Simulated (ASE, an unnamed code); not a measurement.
# Convergence of a linear-scaling basis for I-4 (COD entry) Al2CdS4, size series (112 atoms), part 2 of 2

Aim: test how closely localised support functions follow the reference on I-4 (COD entry) Al2CdS4, size series (112 atoms), and at what cost. A setting counts as converged where the r.m.s. difference of forces stays under 1 % of the r.m.s. force.

unnamed code; Kohn-Sham DFT, LDA, PAW (set soft_2), plane waves.

The cell: 32 Al, 16 Cd and 64 S. Only the Γ point is sampled, in a cell whose shortest periodic width is 11 Å.

So far: Set-up; Plane-wave single point.

### 2. Plane-wave single point (continued)

Electrostatic potential energy in the ac plane at fractional y = 0.001, with atoms of Al and Cd within 0.2 Å of it. With pseudopotentials it is smooth inside the atoms' cores, unlike the true potential.

Ten even steps from '_' (-17 eV) to '@' (11 eV), each cell a mean:
```
--::::**%%%%@@@@@@@@@@%%##==::::::--##%%@@@@@@@@@@@@@@%%##--::
**####%%%%##**++++##%%%%%%%%%%##%%%%%%%%%%##**++**##%%%%%%%%##
@@@@@@%%##--..==--..++##%%@@@@@@@@@@@@%%**..--==::::**%%@@@@@@
@@@@@@%%##++--::::--**%%@@@@@@@@@@@@@@%%##==::----==##%%@@@@@@
****%%%%%%%%%%%%%%%%%%%%%%##**++**##%%%%%%%%%%%%%%%%@@%%%%##**
____::##%%@@@@@@@@@@@@%%**..______..++%%@@@@@@@@@@@@@@%%++____
__..==##%%@@@@@@@@@@@@%%##--..____::**%%@@@@@@@@@@@@@@%%++::__
##%%%%@@@@@@@@@@@@@@@@@@%%%%%%##%%%%%%@@@@@@@@@@@@@@@@@@%%%%##
@@@@@@@@@@@@@@@@@@@@@@@@@@@@@@@@@@@@@@@@@@@@@@@@@@@@@@@@@@@@@@
@@@@@@@@@@@@@@@@@@@@@@@@@@@@@@@@@@@@@@@@@@@@@@@@@@@@@@@@@@@@@@
==++##%%%%@@@@@@@@@@@@@@%%%%##****##%%%%@@@@@@@@@@@@@@%%%%##++
++::::**%%@@@@@@@@@@@@%%##--::--::::++%%@@@@@@@@@@@@@@%%**::--
----++##%%@@@@@@@@@@@@%%##==::--::--**%%@@@@@@@@@@@@@@%%##==--
%%%%%%%%%%%%##****##%%%%%%%%%%##%%%%%%%%%%##******##%%%%%%%%%%
@@@@@@%%##==..----..==##%%@@@@@@@@@@@@%%**::--==::--##%%@@@@@@
@@@@@@%%%%++::::::::++%%@@@@@@@@@@@@@@%%##==------==##%%@@@@@@
++**##%%%%%%%%%%%%%%%%%%%%%%######%%%%@@@@@@%%%%%%%%%%%%%%##++
____::##%%@@@@@@@@@@@@%%**::______::**%%@@@@@@@@@@@@@@%%==____
__..==##@@@@@@@@@@@@@@%%**::______::**%%@@@@@@@@@@@@@@%%**::__
%%%%%%@@@@@@@@@@@@@@@@@@%%%%######%%%%@@@@@@@@@@@@@@@@@@@@%%%%
@@@@@@@@@@@@@@@@@@@@@@@@@@@@@@@@@@@@@@@@@@@@@@@@@@@@@@@@@@@@@@
@@@@@@@@@@@@@@@@@@@@@@@@@@@@@@@@@@@@@@@@@@@@@@@@@@@@@@@@@@@@@@
####%%%%%%@@@@@@@@@@@@%%%%##******##%%%%@@@@@@@@@@@@@@%%%%%%##
--::::**%%@@@@@@@@@@@@%%**::::==::::**%%@@@@@@@@@@@@@@%%##--::
```
Columns run along a (11.1 Å; values clipped at the 3rd and 97th percentile), rows up along c (20.6 Å). Atoms in or near the plane, at fractional coordinates: Al at (0.25, 0.38), Al at (0.01, 0.99), Cd at (0.00, 0.25), Al at (0.24, 0.88), Al at (0.01, 0.51), Cd at (0.00, 0.75), Al at (0.74, 0.38), Al at (0.49, 0.00), Cd at (0.49, 0.25), Al at (0.75, 0.88), Al at (0.50, 0.50), Cd at (0.49, 0.75).

Mean Löwdin charges: Al +0.53, Cd +1.32, S -0.49 e (they miss 0.90 % of the electrons, so they add up to more than the cell's charge). The largest share in the top eV of filled states is S p (93 % of the projected weight), and in the lowest eV of empty states Al p (37 % of the projected weight).

### 3. Distances and neighbours

These statistics describe the geometry on which the runs were made.

Density 3.06 g/cm³, 22.82 Å³ an atom.

g(r), total and by pair (bins of 0.2 Å):

| r (Å) | total | S-S | S-Al | S-Cd | Al-Al | Al-Cd | Cd-Cd |
| --- | --- | --- | --- | --- | --- | --- | --- |
| 2.00 | 0.08 | 0.00 | 0.24 | 0.00 | 0.00 | 0.00 | 0.00 |
| 2.20 | 1.30 | 0.00 | 3.40 | 1.18 | 0.00 | 0.00 | 0.00 |
| 2.40 | 3.59 | 0.00 | 7.00 | 8.02 | 0.00 | 0.00 | 0.00 |
| 2.60 | 0.54 | 0.00 | 0.83 | 1.67 | 0.00 | 0.00 | 0.00 |
| 2.80 | 0.02 | 0.00 | 0.06 | 0.00 | 0.00 | 0.00 | 0.00 |
| 3.00 | 0.00 | 0.00 | 0.00 | 0.00 | 0.00 | 0.00 | 0.00 |
| 3.20 | 0.00 | 0.00 | 0.00 | 0.00 | 0.00 | 0.00 | 0.00 |
| 3.40 | 0.04 | 0.08 | 0.00 | 0.00 | 0.16 | 0.00 | 0.00 |
| 3.60 | 1.09 | 2.41 | 0.00 | 0.00 | 1.66 | 2.08 | 0.00 |
| 3.80 | 3.06 | 5.88 | 0.00 | 0.00 | 5.52 | 8.47 | 0.00 |
| 4.00 | 2.01 | 4.12 | 0.12 | 0.06 | 1.39 | 6.16 | 0.00 |
| 4.20 | 0.96 | 0.46 | 1.33 | 2.08 | 0.12 | 0.34 | 0.00 |
| 4.40 | 1.37 | 0.00 | 2.94 | 2.51 | 0.00 | 0.00 | 0.00 |
| 4.60 | 2.03 | 0.00 | 4.00 | 4.37 | 0.00 | 0.00 | 0.00 |
| 4.80 | 0.42 | 0.04 | 1.01 | 0.49 | 0.00 | 0.00 | 0.00 |
| 5.00 | 0.19 | 0.29 | 0.02 | 0.04 | 0.00 | 0.94 | 0.00 |
| 5.20 | 0.33 | 0.72 | 0.00 | 0.00 | 0.07 | 1.10 | 0.00 |
| 5.40 | 0.34 | 0.59 | 0.00 | 0.00 | 1.01 | 0.35 | 1.87 |
| 5.60 | 0.94 | 1.40 | 0.37 | 0.22 | 2.42 | 0.00 | 6.11 |
| 5.80 | 1.31 | 0.19 | 2.25 | 2.85 | 0.54 | 0.00 | 0.24 |
| 6.00 | 1.11 | 0.00 | 2.29 | 2.19 | 0.06 | 0.00 | 0.00 |
| 6.20 | 0.27 | 0.13 | 0.48 | 0.24 | 0.30 | 0.00 | 0.40 |
| 6.40 | 0.97 | 1.64 | 0.08 | 0.00 | 3.27 | 0.14 | 6.16 |
| 6.60 | 1.92 | 3.23 | 0.54 | 0.29 | 4.43 | 2.11 | 5.16 |
| 6.80 | 1.99 | 3.17 | 0.86 | 0.99 | 3.11 | 3.10 | 0.35 |
| 7.00 | 0.77 | 0.46 | 1.21 | 0.95 | 0.53 | 0.25 | 0.00 |
| 7.20 | 1.01 | 0.02 | 1.98 | 2.18 | 0.00 | 0.00 | 0.00 |
| 7.40 | 0.50 | 0.50 | 0.47 | 0.66 | 0.00 | 1.00 | 0.00 |

Bonds by pair of elements; cutoffs follow the first minimum of g(r), held within bounds set by covalent radii, and pairs that aren't listed don't count as bonded:

| pair A-B | cutoff (Å) | bonds | mean length (Å) | spread (Å) | shortest (Å) | B about A | A about B |
| --- | --- | --- | --- | --- | --- | --- | --- |
| S-Al | 3.01 | 128 | 2.35 | 0.114 | 2.04 | 2 | 4 |
| S-Cd | 2.98 | 64 | 2.42 | 0.089 | 2.23 | 1 | 4 |

How many atoms have how many bonded neighbours:

| element | mean | 3 | 4 |
| --- | --- | --- | --- |
| Al | 4 | 0 | 32 |
| Cd | 4 | 0 | 16 |
| S | 3 | 64 | 0 |

Bond angles, per cent of each kind in bins of 5°:

| angle (°) | S-Al-S | Al-S-Cd | S-Cd-S | Al-S-Al |
| --- | --- | --- | --- | --- |
| 95–100 | 3.6 | 4.7 | 0.0 | 0.0 |
| 100–105 | 18.2 | 25.8 | 13.5 | 23.4 |
| 105–110 | 35.4 | 34.4 | 44.8 | 50.0 |
| 110–115 | 28.6 | 25.0 | 31.2 | 21.9 |
| 115–120 | 9.9 | 10.2 | 9.4 | 4.7 |
| 120–125 | 4.2 | 0.0 | 1.0 | 0.0 |

Bond angles (no mean is given where the spread exceeds 20°):

| angle | count | mean (°) | spread (°) |
| --- | --- | --- | --- |
| S-Al-S | 192 | 109 | 5.4 |
| Al-S-Cd | 128 | 108 | 4.9 |
| S-Cd-S | 96 | 109 | 4.3 |
| Al-S-Al | 64 | 108 | 3.8 |

Rings of the network by King's shortest-path rule, up to 12 atoms, one path for each pair of neighbours; H, halogens, alkali and alkaline-earth atoms are left out, and the last column divides by all other atoms, bonded or not:

| ring size (atoms) | rings | per network atom |
| --- | --- | --- |
| 6 | 64 | 0.571 |
| 8 | 32 | 0.286 |

For some of the pairs, g(r) has its first main peak near 3.79 Å (S-S), 2.34 Å (S-Al), 2.43 Å (S-Cd), 3.79 Å (Al-Al) and 3.87 Å (Al-Cd). With the cutoffs above, all Al atoms have 4, all Cd atoms have 4 and all S atoms have 3 bonded neighbours. The S-Al-S angle averages 109° with a spread of 5°. Rings of 6 atoms are the most common (67 % of those counted); sizes run from 6 to 8.

A closer look about Al32, which bears the longest force: 15 atoms, nearest first, numbered in the order of the input, with positions taken from that point.

| atom | x | y | z | distance (Å) | bonds | Löwdin charge (e) | Fx | Fy | Fz (eV/Å) |
| --- | --- | --- | --- | --- | --- | --- | --- | --- | --- |
| Al32 | 0.00 | 0.00 | 0.00 | 0.00 | 4 | 0.53 | -3.31 | 2.15 | 2.59 |
| S41 | 1.05 | -1.35 | -1.11 | 2.04 | 3 | -0.45 | 1.90 | -0.58 | -2.86 |
| S39 | 1.17 | 1.40 | 1.47 | 2.34 | 3 | -0.50 | -1.31 | -0.51 | 0.66 |
| S42 | -1.44 | 1.47 | -1.36 | 2.47 | 3 | -0.50 | -0.12 | -1.37 | 0.15 |
| S40 | -1.60 | -1.22 | 1.45 | 2.48 | 3 | -0.57 | 1.85 | -0.31 | -0.27 |
| Al85 | 2.54 | 0.03 | -2.52 | 3.58 | 4 | 0.50 | 0.60 | 0.29 | 0.89 |
| Cd90 | 2.62 | -2.62 | 0.21 | 3.71 | 4 | 1.32 | -0.01 | -0.47 | 0.08 |
| Cd62 | 2.55 | 2.72 | 0.05 | 3.73 | 4 | 1.33 | -0.38 | 1.54 | 1.42 |
| Al29 | -2.97 | 0.03 | -2.41 | 3.83 | 4 | 0.50 | 0.37 | 0.88 | -0.19 |
| Al2 | -0.20 | 2.80 | 2.75 | 3.93 | 4 | 0.54 | -0.62 | -0.22 | -0.42 |
| Cd6 | -2.97 | 2.76 | 0.20 | 4.05 | 4 | 1.32 | -0.08 | -0.47 | -1.32 |
| Al30 | 0.06 | -2.95 | 2.79 | 4.06 | 4 | 0.53 | -2.01 | 1.95 | 0.42 |
| Cd34 | -3.04 | -2.73 | 0.01 | 4.09 | 4 | 1.30 | 0.88 | 0.05 | 0.95 |
| S35 | -1.46 | -1.32 | -3.62 | 4.12 | 3 | -0.49 | -2.27 | -1.15 | 0.33 |
| S36 | 1.20 | 1.53 | -3.66 | 4.15 | 3 | -0.44 | 1.01 | 0.33 | 0.69 |

The column of bonds counts only the pairs S-Al within 3.01 Å, S-Cd within 2.98 Å; other neighbours, such as metal atoms beside each other in a compound, aren't counted, and periodic images can show an atom twice.

### 4. Support functions medium

The cell is solved in localised support functions.

This step: Kohn-Sham DFT, LDA, PAW (set soft_2), localised support functions (medium) (unnamed code).

The input, input.yaml:

```yaml
crystal:
  lattice:
    - [11.128, 0.0, 0.0]
    - [0.0, 11.128, 0.0]
    - [0.0, 0.0, 20.64]
  atoms:
    [... the 112 atom lines of step 2 ...]
kpoints:
  mp_grid: { grid: [1, 1, 1] }
hamiltonian:
  xc: lda
scf:
  occupations: { method: fermi_dirac, width: 0.05 }
  eigensolver: { kind: { support_functions: { accuracy: medium } } }
  max_iter: 150
output:
  forces: true
  eigenvalues: true
```

The run is started by

```
$ dft run input.yaml --threads 8 --pin off --max-ram 15872MiB --backend cpu --events-out ev --progress --plain --runs-dir out
```

Numbers of over 12 decimals in the logs are rounded to 6 here.

Log:

```text
Warning: scf.eigensolver.kind.support_functions: disabling space-group detection — the functions' gradient is summed over unrotated k-points, so no spatial operation reduces the k-mesh or symmetrises the density; time reversal is kept, so that k and −k are solved as one point where they differ and the mesh holds both, and exact exchange and, on two spinor components, a DFT+U term hold to it where the run has them: [...]
settings of this run that can trade accuracy for cost: scf.eigensolver.kind.support_functions [...]
[...]
Crystal: 112 atoms, lattice volume = 2555.900 Å³
Basis set: ecut = 420 eV, 49985 PW (Γ)
Bands: 480, of which v1, the nominal top of the filled ones, is band 400 counted from 1 (399 counted from 0)
Symmetry: 1 space group operations
k-points: 1
[...]
SCF iter   1: F=—  HF=-202016.525347 eV  |F-HF|=—  |Δ(HF+E_count)|=         —  Δρ=4.24e-2  dr2=5.11e1  ethr=1.00e-1
[...]
SCF iter  11: F=-202040.546332 eV  HF=-202040.546332 eV  |F-HF|=1.43e-7  |Δ(HF+E_count)|=   1.34e-6  Δρ=2.75e-6  dr2=3.54e-7  ethr=5.38e-10
SCF 1 converged in 11 iterations: F = -202040.586051 eV  dr2 = 3.54e-7
[...]
SCF converged after 11 iterations
Stability not checked: this state was not tested for a lower state beside it, because the mixer in use, unlike msr1, does not test its closes by its own steps (another_mixer; see scf.mixing.algorithm and scf.lower_state_search)
Free energy (F): -202040.586051 eV
[...]
Internal energy: -202040.586051 eV  (E = F + TS)
E sigma→0 (E₀):  -202040.586051 eV
Entropy (-TS):   -0.000000 eV (-0.000 meV/atom)
Fermi energy:    5.658014 eV
[...]
--- Forces (eV/Å), atoms counted from 1 ---
  atom   1  Al    -1.09574665    -0.80828549    -0.57180048
  atom   2  Al    -0.62081082    -0.22360061    -0.41963313
  atom   3  Al    -1.38117520     0.76362642     1.69786378
  atom   4  Al    -0.27893070    -0.39299397     0.01446685
  atom   5  Cd     0.09292697     0.27128274     0.34325551
  atom   6  Cd    -0.07988100    -0.46727994    -1.32228914
  atom   7  S     -2.22305037    -0.31616148     0.45131500
  atom   8  S      1.29159129    -0.18706006     1.23183472
  atom   9  S     -0.13217488     0.24156270     0.16140674
  atom  10  S      1.25627316    -1.53373844    -0.55056595
  atom  11  S      0.36558490    -0.72821952    -0.13880393
  atom  12  S      2.26080544     0.77465228     1.60003830
  atom  13  S     -0.29397094     1.44490104    -0.92229617
  atom  14  S      0.48939546    -0.45089024     0.13533413
[...]
atom 111  S      0.17882720     0.53190058     0.22302909
  atom 112  S      0.36871389    -1.12568131    -0.57773650
  max |Σ_I F_I| component: 4.19e-4 eV/Å
--- Band table (eV) ---
[...]
```

Elapsed: 48 s, on 8 threads of Intel Xeon Platinum 8488C (Sapphire Rapids), shared host; peak memory 4.5 GiB.

The program notes that the band table was not solved further than the SCF left it and it switched symmetry off.

Keys that differ from the reference: support_functions.accuracy = "medium" and scf.max_iter = 150.

Forces differ from the reference by 0.27 meV/Å r.m.s., 0.026 % of their size, well within a tolerance of 1 %; the energy by -0.92 meV/atom. It took 48 s and 11 cycles; the reference's time can't be set against it, since the two runs asked for unlike analyses.

### 5. What each setting buys

Each row is set against the plane-wave reference (Kohn-Sham DFT, LDA, PAW (set soft_2), plane waves; r.m.s. force component 1.06 eV/Å). Energies are set beside the reference only for runs with its functional, potentials and electron count. Times are for 8 threads of Intel Xeon Platinum 8488C (Sapphire Rapids), shared host. The reference's time includes the DOS, the stress and grids, which some other runs skip.

| run | Δ force, r.m.s. (meV/Å) | share of r.m.s. force (%) | Δ energy (meV/atom) | Δ gap (eV) | cycles | time | host memory (GiB) |
| --- | --- | --- | --- | --- | --- | --- | --- |
| reference | - | - | - | - | 8 | 20 s | 3.4 |
| support functions medium | 0.274 | 0.0258 | -0.922 | -4.0e-4 | 11 | 48 s | 4.5 |

### 6. Results

| Property | Result |
| --- | --- |
| free energy per atom | -1803.9329 eV/atom |
| density | 3.063 g/cm³ |
| pressure | -3.134 GPa |
| r.m.s. force component | 1.061 eV/Å |
| gap (highest filled to lowest empty level) | 1.871 eV |
| wall time of the 2 DFT runs | 68 s |

**Reading.** Against plane waves at 420 eV, the forces differ by 0.27 meV/Å (0.026 %) with support functions medium. At 112 atoms the run with support functions medium takes roughly 2.4 times the time of plane waves (whose run also made extra analyses, so the like-for-like ratio is larger), in 11 SCF cycles against 8. Differences between support functions and plane waves include what basis error the plane-wave run still has.

The highest filled and lowest empty levels differ by 1.87 eV at Γ alone; the mesh holds the band edges only if they fold onto it, so the gap at this level can be narrower or closed, while local or semilocal functionals tend to narrow gaps against experiment. With the cutoffs above, all Al atoms have 4, all Cd atoms have 4 and all S atoms have 3 bonded neighbours.

What to keep in mind: The geometry starts from published positions, was displaced at random and isn't relaxed at this level: its force components are 1.1 eV/Å r.m.s. The pressure of -3.1 GPa belongs to a cell and atoms that aren't relaxed at this level.

[Logs are printed without paths, hosts, clocks, repeated set-up lines and the standing remarks that a program may print on its own settings, such as how far it seeks lower states.]

[Hosts, paths, dates, database ids (printed as entryN), source tags and the programs' standing remarks are cut or masked in the printed files.]
